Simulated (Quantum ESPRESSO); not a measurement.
Computed results, one entry a study.

```
! title: Dielectric function and optical constants of RbCl
! method: DFT, PBE, plane waves with norm-conserving potentials (PseudoDojo), scalar-relativistic, independent-particle optical response without local fields and without the non-local commutator (and 2 further levels or steps)
! program: Quantum ESPRESSO 7.5
! settings of one run: response mesh 9×9×9, line width 0.3 eV, cutoff 70 Ry
! cost: 4 runs, 11 min in all on 4 MPI ranks of Intel Xeon Platinum 8259CL at 2.50GHz (Skylake/Cascade Lake), shared host (the runs of this entry)
! notes: The database entry behind the starting cell differs from later determinations by our own check (about 0.5 % short). Excitons and phonon-assisted transitions are missing, and so are local fields; PBE gaps are as a rule too small, which pulls the onset down and ε∞ up. epsilon.x leaves out the commutator of the non-local potential, so its intensities are off, as a rule too high.
! electronic dielectric constant ε∞, mean over x, y and z (by symmetry where fewer were run) (independent particles): 2.85
! main peak of Im epsilon, first axis: 10.00 eV
CELL_PARAMETERS angstrom
0.00000 3.27400 3.27400
3.27400 0.00000 3.27400
3.27400 3.27400 0.00000
ATOMIC_POSITIONS crystal
Rb 0.00000 0.00000 0.00000
Cl 0.50000 0.50000 0.50000
```

[Machine, clock, banner and «Message from routine» lines are left out of the logs.]

[Logs are printed without paths, hosts, clocks, repeated set-up lines and the standing remarks that a program may print on its own settings, such as how far it seeks lower states.]

[Hosts, paths, dates, database ids (printed as entryN), source tags and the programs' standing remarks are cut or masked in the printed files.]
